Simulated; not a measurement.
## Do the potentials matter for GW? GaN (P6_3mc) at Γ

Aim: G0W0 levels of GaN (P6_3mc) at Γ with PAW set soft_1, hard PAW, norm-conserving and all-electron data.

Calculated with an electronic-structure code; G0W0 on PBE, plane waves, several kinds of atomic data.

The database entry behind the starting cell has ideal inner coordinates that were not refined, so it need not match the best structure at ambient conditions.

### Step 1. The structure

Symmetry: P6_3mc, No. 186, hexagonal system. The conventional cell has a = 3.190 Å, b = 3.190 Å, c = 5.189 Å, α = 90.00°, β = 90.00°, γ = 120.00°. Nearest to Ga lie 4 N at 1.95 Å. Nearest to N lie 4 Ga at 1.95 Å. Farther neighbours and most contacts between anions are not listed.

Coordinates:

```cif
data_structure
_symmetry_space_group_name_H-M 'P 1'
_symmetry_Int_Tables_number 1
_cell_length_a 3.1900
_cell_length_b 3.1900
_cell_length_c 5.1890
_cell_angle_alpha 90.000
_cell_angle_beta 90.000
_cell_angle_gamma 120.000
_cell_volume 45.73
loop_
_atom_site_label
_atom_site_type_symbol
_atom_site_fract_x
_atom_site_fract_y
_atom_site_fract_z
_atom_site_occupancy
Ga1 Ga 0.66667 0.33333 0.00000 1
Ga2 Ga 0.33333 0.66667 0.50000 1
N3 N 0.66667 0.33333 0.37500 1
N4 N 0.33333 0.66667 0.87500 1
```

The cell and positions come from the Crystallography Open Database and are kept as given unless a step says otherwise.

### Step 2. PAW set soft_1 data

Now the one-shot GW correction: screening in the RPA, then the self-energy of the levels asked for. This step takes PAW set soft_1 files.

This step: G0W0 on PBE, plane waves, PAW; PAW set soft_1.

input.yaml

```yaml
crystal:
  lattice:
    - [3.19, 0.0, 0.0]
    - [-1.595, 2.7626210381, 0.0]
    - [0.0, 0.0, 5.189]
  atoms:
    - { symbol: Ga, position: [0.6666666667, 0.3333333333, 0.0] }
    - { symbol: Ga, position: [0.3333333333, 0.6666666667, 0.5] }
    - { symbol: "N", position: [0.6666666667, 0.3333333333, 0.375] }
    - { symbol: "N", position: [0.3333333333, 0.6666666667, 0.875] }
kpoints:
  mp_grid: { grid: [6, 6, 4] }
hamiltonian:
  xc: pbe
  pseudopotentials: { kind: paw, paw: { folder: soft_1 } }
scf:
  occupations: { method: fixed }
gw:
  n_empty_bands: 190
  ecut_chi: 150.0
  qp_bands: [v6, c3]
  qp_kpoints: [[0, 0, 0]]
  screening: { model: contour_deformation }
```

Command:

```console
> dft run input.yaml --threads 4 --pin off --max-ram 138240MiB --backend cuda --events-out ev --progress --plain --runs-dir out --devices 1 --max-vram 26GiB
```

Numbers of over 12 decimals in the logs are rounded to 6 here.

What it wrote:

```text
GPUs: using 1 of 1 available (devices: 1).
Engine: dft, x86_64-unknown-linux-gnu
Pseudopotentials: kind: paw
Pseudopotential: Ga, paw, valence charge 13, recommended cutoff 420 eV (normal), soft_1/Ga.paw
Pseudopotential: N, paw, valence charge 5, recommended cutoff 420 eV (normal), soft_1/N.paw
Functional definition: PBE
  parameter kappa = 0.804
  parameter beta = 0.066725
  exchange = pbe_x(kappa = kappa, mu = beta*pi^2/3)
  correlation = pbe_c(beta = beta)
device memory: the entry about to start is reckoned to put 0.6 GiB on a device that reports 68.7 GiB free (of which the cap on the GPU budget leaves the run 26.0 GiB)
GPU FFT provider: cuFFT
GPU libraries: cuBLAS 13.8.2, cuFFT 12.4.0, cuSOLVER 12.3.4
Crystal: 4 atoms, lattice volume = 45.729 Å³
Basis set: ecut = 420 eV, 917 PW (Γ)
Bands: 22, of which v1, the nominal top of the filled ones, is band 18 counted from 1 (17 counted from 0)
Symmetry: 12 space group operations
Space group: P63mc (ITA 186), of the structure as read, at distance tolerance 3.6e-5 Å
k-points: 21 of 144 (time reversal used)
Non-local potential: Ga, projectors of the file, l = 0: 2, l = 1: 2, l = 2: 3, l = 3: 1
Non-local potential: N, projectors of the file, l = 0: 2, l = 1: 2, l = 2: 1
PAW form: soft (Blöchl's): semilocal exchange-correlation on the pseudo side does not see the compensation charge
PAW one-centre angular grid: Ga, 590 points (default); XC on 64 Gauss nodes
PAW one-centre angular grid: N, 110 points (default); XC on 64 Gauss nodes
Initial density: superposition of atomic densities (chi_scale 0.1, normalization cell, long waves kept (reshape's long-wave potential 0.00 eV rms))
Initial wavefunctions: pseudopotential atomic-orbital guess
GPU buffer pool allocated for 20736 grid points (all kernels)
GPU transforms: local potential and band sums: pruned to the plane-wave sphere, on 24×24×36
Functional: x = pbe(κ = 0.804, μ = 0.219515), c = pbe(β = 0.066725)
SCF iter   1: F=—  HF=-8337.203660 eV  |F-HF|=—  |Δ(HF+E_count)|=         —  Δρ=1.13e-1  dr2=5.09e0  ethr=3.10e-3  ⟨swp⟩=4.0  Hψ=1676  notcnv=0  defer=6
preconditioner: auto → Resta (q_TF=auto, 2.622 Å⁻¹)  ε∞=4.8  [insulator: Δε(μ)=2.712 eV  Ē_g=16.854 eV  n_scr=22 (ndim 8)  ℏωp=32.9 eV  f_vac=0.000  ε∞_Penn≈4.8]
SCF iter   2: F=—  HF=-8335.919140 eV  |F-HF|=—  |Δ(HF+E_count)|=    1.28e0  Δρ=4.68e-2  dr2=5.39e-1  ethr=3.10e-3  ⟨swp⟩=2.0  Hψ=1077  notcnv=0  defer=17
SCF iter   3: F=—  HF=-8335.833719 eV  |F-HF|=—  |Δ(HF+E_count)|=   8.54e-2  Δρ=1.84e-2  dr2=1.11e-1  ethr=1.50e-3  ⟨swp⟩=2.0  Hψ=674  notcnv=0  defer=40
SCF iter   4: F=—  HF=-8335.820793 eV  |F-HF|=—  |Δ(HF+E_count)|=   1.29e-2  Δρ=3.22e-3  dr2=5.86e-3  ethr=3.10e-4  ⟨swp⟩=3.0  Hψ=881  notcnv=0  defer=40
SCF iter   5: F=—  HF=-8335.819480 eV  |F-HF|=—  |Δ(HF+E_count)|=   1.31e-3  Δρ=2.80e-3  dr2=2.13e-3  ethr=1.63e-5  ⟨swp⟩=2.0  Hψ=880  notcnv=0  defer=40
SCF iter   6: F=—  HF=-8335.820879 eV  |F-HF|=—  |Δ(HF+E_count)|=   1.40e-3  Δρ=7.59e-4  dr2=2.05e-4  ethr=5.91e-6  ⟨swp⟩=2.9  Hψ=884  notcnv=0  defer=40
SCF iter   7: F=—  HF=-8335.821055 eV  |F-HF|=—  |Δ(HF+E_count)|=   1.75e-4  Δρ=1.30e-4  dr2=8.75e-6  ethr=5.70e-7  ⟨swp⟩=2.0  Hψ=857  notcnv=0  defer=38
SCF iter   8: F=—  HF=-8335.821065 eV  |F-HF|=—  |Δ(HF+E_count)|=   1.04e-5  Δρ=1.82e-5  dr2=1.24e-7  ethr=2.43e-8  ⟨swp⟩=2.0  Hψ=840  notcnv=0
SCF iter   9: F=-8335.821065 eV  HF=-8335.821065 eV  |F-HF|=3.07e-9  |Δ(HF+E_count)|=   1.97e-7  Δρ=2.62e-6  dr2=3.38e-9  ethr=2.78e-10  ⟨swp⟩=4.1  Hψ=1511  notcnv=0
SCF 1 converged in 9 iterations: F = -8335.821065 eV  dr2 = 3.38e-9
[...]
device memory: the entry about to start is reckoned to put 0.7 GiB on a device that reports 69.2 GiB free (of which the cap on the GPU budget leaves the run 26.0 GiB)
NSCF: frozen V_eff on 21 k-points, pencils in batches of 32, up to order 88
[...]
device memory: the entry about to start is reckoned to put 4.8 GiB on a device that reports 69.2 GiB free (of which the cap on the GPU budget leaves the run 26.0 GiB)
NSCF: frozen V_eff on 21 k-points
G₀W₀ screening: q 1/21
[... further progress lines ...]
SCF converged after 9 iterations
Free energy (F): -8335.821065 eV
Harris-Foulkes:  -8335.821065 eV  (|F-HF|=3.07e-9)
Internal energy: -8335.821065 eV  (E = F + TS)
E sigma→0 (E₀):  -8335.821065 eV
Fermi energy:    9.680356 eV
--- Per-component energies (eV) ---
  E_band       = -10.870753
  E_kinetic    = 481.924142
  E_local      = -2834.648956  (includes V_loc(G=0)·N_el)
  E_nonlocal   = -109.339116
  E_hartree    = 1792.821324
  E_xc         = -244.713228
  E_vxc        = -261.990450  (∫ρ·V_xc dr)
  E_paw        = -4249.358194  (= ΣΔE_a)
  E_vpaw       = -872.461541  (= ΣTr[D̂ρ^β])
  E_aug_tail   = 0.001510  (compensation charges beyond the density's cutoff)
  E_ewald      = -3172.508547
  E_smearing   = -0.000000  (= −TS)
  E_closure    = -0.000000  (closes the sum)
  Σ components = -8335.821065   (vs F -8335.821065, Δ=0.00e0)
--- Band table (eV; the first three rows and the last of 21) ---
  k-point 0: bands = [... 14 lower, 8.6362, 9.6161, 9.6804, 9.6804, 11.5708, 13.9224, 18.8640, 19.5628]
  k-point 1: bands = [... 14 lower, 8.7826, 8.7826, 9.5208, 9.5208, 12.7681, 14.0264, 18.4765, 19.2403]
  k-point 2: bands = [... 14 lower, 9.1450, 9.1450, 9.1450, 9.1450, 13.9058, 13.9058, 18.1603, 18.1603]
  k-point 20: bands = [... 14 lower, 5.5091, 5.5091, 8.1880, 8.1880, 16.0948, 16.0948, 16.9773, 16.9773]
--- G₀W₀: contour deformation, 7 samples at zero and on the imaginary axis and 2 off it, 144 q-points, 190 empty bands' worth ---
  eigenvalues of the whole cell's RPA ε∞ on this k-mesh (on a slab, of 1 + 4πα/V) = 5.9775, 6.0094, 6.0094; static W/v taken at q = 0 is 0.166654
  bands read: the sum over 208 bands ends inside a degenerate multiplet in 1 slot, whose members it reads at an even weight; the widest, k=0: bands 208 to 209 (counted from 1) at 1/2 each
    ik  band        ε_KS         Σx   Σc(E_QP)       V_xc       Z   E_QP_lin       E_QP  E_QP is
     0    13      2.6063   -20.2062     4.7593   -14.5346  0.6966     1.6979     1.6939  root
     0    14      8.6362   -22.9088     3.2374   -18.9328  0.7663     7.8887     7.8975  root
     0    15      8.6362   -22.9088     3.2374   -18.9328  0.7663     7.8887     7.8975  root
     0    16      9.6161   -23.6739     2.9383   -20.1094  0.7697     8.9844     8.9899  root
     0    17      9.6804   -23.8574     2.9977   -20.2303  0.7692     9.0454     9.0510  root
     0    18      9.6804   -23.8574     2.9977   -20.2303  0.7692     9.0454     9.0510  root
     0    19     11.5708   -11.5392    -3.7117   -15.7696  0.8039    12.0923    12.0894  root
     0    20     13.9224   -10.1834    -4.4757   -15.2907  0.8100    14.5592    14.5540  root
     0    21     18.8640    -9.1598    -5.9572   -15.9009  0.7431    19.6612    19.6478  root
```

Wall time 10 s (1 × NVIDIA H100 80GB HBM3 (shared by 3 runs) with 4 threads of AMD EPYC 7R13 (Zen 3), shared host); peak memory 1.2 GiB; 14 s of CPU time.

This step gave:

```
bands summed                                 : 208
RPA ε∞ on this mesh (eigenvalues)            : 5.978, 6.009, 6.009
plane waves in the screening matrix          : 197
q-points in the mesh                         : 144
least direct G0W0 gap on the computed points : 3.038 eV
```

### Step 3. Hard PAW data

This step: G0W0 on PBE, plane waves, PAW.

Changes to input.yaml since step 2:

```diff
@@ -14,3 +14,3 @@
   xc: pbe
-  pseudopotentials: { kind: paw, paw: { folder: soft_1 } }
+  pseudopotentials: { kind: paw, source: dft }
 scf:
```

What it wrote:

```text
GPUs: using 1 of 1 available (devices: 1).
[...]
GPU FFT provider: cuFFT
GPU libraries: cuBLAS 13.8.2, cuFFT 12.4.0, cuSOLVER 12.3.4
Crystal: 4 atoms, lattice volume = 45.729 Å³
Basis set: ecut = 1020 eV, 3393 PW (Γ)
Bands: 32, of which v1, the nominal top of the filled ones, is band 26 counted from 1 (25 counted from 0)
[... 1 set-up line left out ...]
[...]
k-points: 21 of 144 (time reversal used)
[...]
GPU buffer pool allocated for 102400 grid points (all kernels)
[...]
SCF iter   1: F=—  HF=-17598.881812 eV  |F-HF|=—  |Δ(HF+E_count)|=         —  Δρ=1.01e-1  dr2=4.46e0  ethr=3.10e-3  ⟨swp⟩=4.9  Hψ=2786  notcnv=0  defer=79
[...]
SCF iter   8: F=-17597.781735 eV  HF=-17597.781735 eV  |F-HF|=3.97e-8  |Δ(HF+E_count)|=   2.42e-6  Δρ=1.16e-5  dr2=4.41e-8  ethr=1.92e-10  ⟨swp⟩=10.9  Hψ=3372  notcnv=0
SCF 1 converged in 8 iterations: F = -17597.781735 eV  dr2 = 4.41e-8
[...]
NSCF: frozen V_eff on 21 k-points, pencils in batches of 32, up to order 128
[...]
NSCF: frozen V_eff on 21 k-points
G₀W₀ screening: q 1/21
[... further progress lines ...]
SCF converged after 8 iterations
Free energy (F): -17597.781735 eV
[...]
Internal energy: -17597.781735 eV  (E = F + TS)
E sigma→0 (E₀):  -17597.781735 eV
Fermi energy:    11.092380 eV
[...]
--- Band table (eV; the first three rows and the last of 21) ---
  k-point 0: bands = [... 22 lower, 10.0490, 11.0286, 11.0924, 11.0924, 12.9978, 15.3443, 20.2797, 20.9703, ... 2 higher]
  k-point 1: bands = [... 22 lower, 10.1952, 10.1952, 10.9330, 10.9330, 14.1924, 15.4488, 19.8922, 20.6526, ... 2 higher]
  k-point 2: bands = [... 22 lower, 10.5573, 10.5573, 10.5573, 10.5573, 15.3294, 15.3294, 19.5751, 19.5751, ... 2 higher]
  k-point 20: bands = [... 22 lower, 6.9210, 6.9210, 9.6013, 9.6013, 17.5129, 17.5129, 18.3898, 18.3898, ... 2 higher]
[...]
0    21      4.0176   -20.2157     4.7563   -14.5466  0.7015     3.1011     3.1048  root
     0    22     10.0490   -22.9128     3.2384   -18.9366  0.7669     9.3027     9.3113  root
     0    23     10.0490   -22.9128     3.2384   -18.9366  0.7669     9.3027     9.3113  root
     0    24     11.0286   -23.6762     2.9420   -20.1090  0.7703    10.3980    10.4034  root
     0    25     11.0924   -23.8578     3.0013   -20.2288  0.7698    10.4592    10.4647  root
     0    26     11.0924   -23.8578     3.0013   -20.2288  0.7698    10.4592    10.4647  root
     0    27     12.9978   -11.5072    -3.7219   -15.7419  0.8045    13.5133    13.5106  root
     0    28     15.3443   -10.1625    -4.4804   -15.2719  0.8105    15.9783    15.9733  root
     0    29     20.2797    -9.1472    -5.9690   -15.8829  0.7438    21.0585    21.0464  root
```

Run time: 17 s. Hardware: 1 × NVIDIA H100 80GB HBM3 (shared by 3 runs) with 4 threads; peak memory 1.4 GiB.

This step gave:

```yaml
bands_summed: 216
rpa_eps_infinity_on_this_mesh_eigenvalues: 5.965, 5.995, 5.995
plane_waves_in_the_screening_matrix: 197
q_points_in_the_mesh: 144
least_direct_g0w0_gap_on_the_computed_points: 3.046 eV
```

### Step 4. Norm-conserving data

This step: G0W0 on PBE, plane waves, norm-conserving pseudopotentials.

Changes to input.yaml since step 3:

```diff
@@ -14,3 +14,3 @@
   xc: pbe
-  pseudopotentials: { kind: paw, source: dft }
+  pseudopotentials: { kind: nc }
 scf:
```

What it wrote:

```text
GPUs: using 1 of 1 available (devices: 1).
[...]
GPU FFT provider: cuFFT
GPU libraries: cuBLAS 13.8.2, cuFFT 12.4.0, cuSOLVER 12.3.4
Crystal: 4 atoms, lattice volume = 45.729 Å³
Basis set: ecut = 1240 eV, 4559 PW (Γ)
Bands: 22, of which v1, the nominal top of the filled ones, is band 18 counted from 1 (17 counted from 0)
[... 1 set-up line left out ...]
[...]
k-points: 21 of 144 (time reversal used)
[...]
0    16     10.5739   -23.6606     2.9300   -20.0831  0.7700     9.9206     9.9264  root
     0    17     10.6379   -23.8424     2.9888   -20.2026  0.7695     9.9809     9.9868  root
     0    18     10.6379   -23.8424     2.9888   -20.2026  0.7695     9.9809     9.9868  root
     0    19     12.5471   -11.5121    -3.7207   -15.7586  0.8043    13.0758    13.0730  root
     0    20     14.8892   -10.1723    -4.4865   -15.2949  0.8104    15.5305    15.5253  root
     0    21     19.8304    -9.1418    -5.9653   -15.8805  0.7437    20.6166    20.6037  root
[key lines of the parts left out:]
SCF converged after 8 iterations
Free energy (F): -4752.682349 eV
Fermi energy:    10.637853 eV
```

Run time: 17 s. Hardware: 1 × NVIDIA H100 80GB HBM3 (shared by 3 runs) with 4 threads; peak memory 1.4 GiB.

Numbers from this step:

| Item | Value |
| --- | --- |
| bands summed | 208 |
| RPA ε∞ on this mesh (eigenvalues) | 5.954, 5.985, 5.985 |
| plane waves in the screening matrix | 197 |
| least direct G0W0 gap on the computed points | 3.086 eV |

### Step 5. All-electron data

This step: G0W0 on PBE, plane waves, all-electron datasets made for the crystal.

Changes to input.yaml since step 4:

```diff
@@ -14,3 +14,3 @@
   xc: pbe
-  pseudopotentials: { kind: nc }
+  pseudopotentials: { kind: all_electron }
 scf:
```

What it wrote:

```text
GPUs: using 1 of 1 available (devices: 1).
[...]
GPU FFT provider: cuFFT
GPU libraries: cuBLAS 13.8.2, cuFFT 12.4.0, cuSOLVER 12.3.4
Crystal: 4 atoms, lattice volume = 45.729 Å³
Basis set: ecut = 2700 eV, 14533 PW (Γ), exchange–correlation on 120×120×180 points (8 copies of the dense FFT grid, shifted against one another)
Bands: 46, of which v1, the nominal top of the filled ones, is band 38 counted from 1 (37 counted from 0)
[...]
0    36     13.0563   -23.6727     2.9397   -20.1087  0.7703    12.4267    12.4320  root
     0    37     13.1201   -23.8541     2.9990   -20.2284  0.7699    12.4880    12.4934  root
     0    38     13.1201   -23.8541     2.9990   -20.2284  0.7699    12.4880    12.4934  root
     0    39     15.0266   -11.5109    -3.7249   -15.7460  0.8046    15.5395    15.5368  root
     0    40     17.3725   -10.1658    -4.4835   -15.2766  0.8106    18.0048    17.9998  root
     0    41     22.3071    -9.1430    -5.9696   -15.8785  0.7438    23.0847    23.0728  root
[key lines of the parts left out:]
SCF converged after 9 iterations
Free energy (F): -108781.731338 eV
Fermi energy:    13.120140 eV
```

It took 34 s on 1 × NVIDIA H100 80GB HBM3 (shared by 3 runs) with 4 threads; peak memory 2.9 GiB.

Numbers from this step:

| Item | Value |
| --- | --- |
| bands summed | 228 |
| RPA ε∞ on this mesh (eigenvalues) | 5.965, 5.995, 5.995 |
| plane waves in the screening matrix | 197 |
| least direct G0W0 gap on the computed points | 3.043 eV |

### Step 6. The levels at Γ

PBE levels at Γ, in eV from the top filled level at Γ, which need not be the valence top:

```tsv
band	PAW set soft_1	hard PAW	norm-conserving	all-electron
v6	-7.074	-7.075	-7.074	-7.075
v5	-1.044	-1.043	-1.043	-1.043
v4	-1.044	-1.043	-1.043	-1.043
v3	-0.064	-0.064	-0.064	-0.064
v2	0.000	0.000	0.000	0.000
v1	0.000	0.000	0.000	0.000
c1	1.890	1.905	1.909	1.906
c2	4.242	4.252	4.251	4.252
c3	9.184	9.187	9.193	9.187
```

G0W0 levels at Γ, in eV from the top filled level at Γ, which need not be the valence top:

```tsv
band	PAW set soft_1	hard PAW	norm-conserving	all-electron
v6	-7.357	-7.360	-7.330	-7.361
v5	-1.154	-1.153	-1.148	-1.154
v4	-1.154	-1.153	-1.148	-1.154
v3	-0.061	-0.061	-0.060	-0.061
v2	0.000	0.000	0.000	0.000
v1	0.000	0.000	0.000	0.000
c1	3.038	3.046	3.086	3.043
c2	5.503	5.509	5.538	5.506
c3	10.597	10.582	10.617	10.579
```

Times are wall times on 1 × NVIDIA H100 80GB HBM3 (shared by 3 runs) with 4 threads of AMD EPYC 7R13 (Zen 3), shared host, good to a factor of about two.

```tsv
data	cutoff (eV)	plane waves	electrons	time	host memory (GiB)
PAW set soft_1	420	917	36.0	10 s	1.2
hard PAW	1020	3393	52.0	17 s	1.4
norm-conserving	1240	4559	36.0	17 s	1.4
all-electron	2700	14533	76.0	34 s	2.9
```

### Step 7. What came out

```yaml
paw_set_soft_1: direct gap at Γ 3.04 eV (start 1.89 eV)
hard_paw: direct gap at Γ 3.05 eV (start 1.91 eV)
norm_conserving: direct gap at Γ 3.09 eV (start 1.91 eV)
all_electron: direct gap at Γ 3.04 eV (start 1.91 eV)
settings: 6×6×4 mesh, 190 empty bands, screening to 150 eV
```

Against the all-electron run, the direct G0W0 gap at Γ differs by −0.01 eV (PAW set soft_1), +0.002 eV (hard PAW) and +0.04 eV (norm-conserving), and the starting gap by −0.02, −0.001 and +0.003 eV. The largest difference in any level is +0.04 eV, for c1 on norm-conserving data. All runs share mesh, empty bands and screening cutoff, which are modest; harder data converge more slowly in bands, so part of the differences is basis error. The many-body steps are scalar-relativistic: spin-orbit coupling is not in them.

[Paths, hosts, dates, memory and timing lines, banners, echoed tables and standing remarks are left out of the program output.]

[Logs are printed without paths, hosts, clocks, repeated set-up lines and the standing remarks that a program may print on its own settings, such as how far it seeks lower states.]

[Runs of the session that timed out or met a known fault of the program may be left out.]

[Cells called generated may have been cut or substituted from an entry of the Crystallography Open Database or the Materials Project.]

[Hosts, paths, dates, database ids (printed as entryN), source tags and the programs' standing remarks are cut or masked in the printed files.]
